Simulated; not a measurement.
Records of electronic-structure calculations. Some values are withheld and marked by numbers in brackets.

```cif
data_limgbn2
_symmetry_space_group_name_H-M 'I-4m2'
_symmetry_Int_Tables_number 119
_cell_length_a 3.7785
_cell_length_b 3.7785
_cell_length_c 8.8486
_cell_angle_alpha 90.000
_cell_angle_beta 90.000
_cell_angle_gamma 90.000
_cell_volume 126.33
loop_
_atom_site_label
_atom_site_type_symbol
_atom_site_symmetry_multiplicity
_atom_site_Wyckoff_symbol
_atom_site_fract_x
_atom_site_fract_y
_atom_site_fract_z
_atom_site_occupancy
Li1 Li 2 d 0.50000 0.00000 0.25000 1
Mg1 Mg 2 c 0.00000 0.50000 0.25000 1
B1 B 2 b 0.50000 0.50000 0.00000 1
N1 N 4 e 0.50000 0.50000 0.15173 1
_calc_subject 'LiMgBN2 (I-4m2): from the cell to its phonons'
_calc_method 'DFT PBEsol, scalar-relativistic, plane waves, PAW'
_calc_program 'unnamed code'
_calc_settings_of_one_run 'cutoff 420 eV, 8×8×8 k-mesh, fixed occupations'
_calc_cost '3 runs, 7.8 min in all on 4 threads of Arm Neoverse N1, shared host (the runs of this entry)'
_calc_notes 'Averaged over orientations, the strongest Raman line at 532 nm and 300 K is at 1070 cm⁻¹, among the modes without the field; their longitudinal partners can be Raman active too. These are harmonic frequencies at zero temperature: anharmonic shifts, linewidths and thermal expansion are left out.'
_calc_space_group_after_relaxation_within_0p01_a 'I-4m2'
_calc_volume_per_atom '12.6 Å³'
_calc_gap_on_the_k_mesh '2.53 eV'
_calc_highest_optical_mode_at_the_zone_centre_no_lo_to_term '[1]'
_calc_top_of_the_zone_centre_spectrum_with_the_field '1832 cm⁻¹'
_calc_lowest_optical_zone_centre_mode '248 cm⁻¹'
_calc_mean_high_frequency_dielectric_constant '3.18'
_calc_mean_static_dielectric_constant '5.59'
_calc_largest_born_charge_third_of_the_trace '-1.96 e'
_calc_imaginary_modes_at_gamma_the_only_wavevector_solved 'none'
```

Q: Give the missing entries.

[1] highest optical mode at the zone centre (no LO-TO term) (LiMgBN2 (I-4m2)): 1703 cm⁻¹. Without the field, the optical modes at Γ span 248 to 1703 cm⁻¹.

[Logs are printed without paths, hosts, clocks, repeated set-up lines and the standing remarks that a program may print on its own settings, such as how far it seeks lower states.]

[Hosts, paths, dates, database ids (printed as entryN), source tags and the programs' standing remarks are cut or masked in the printed files.]
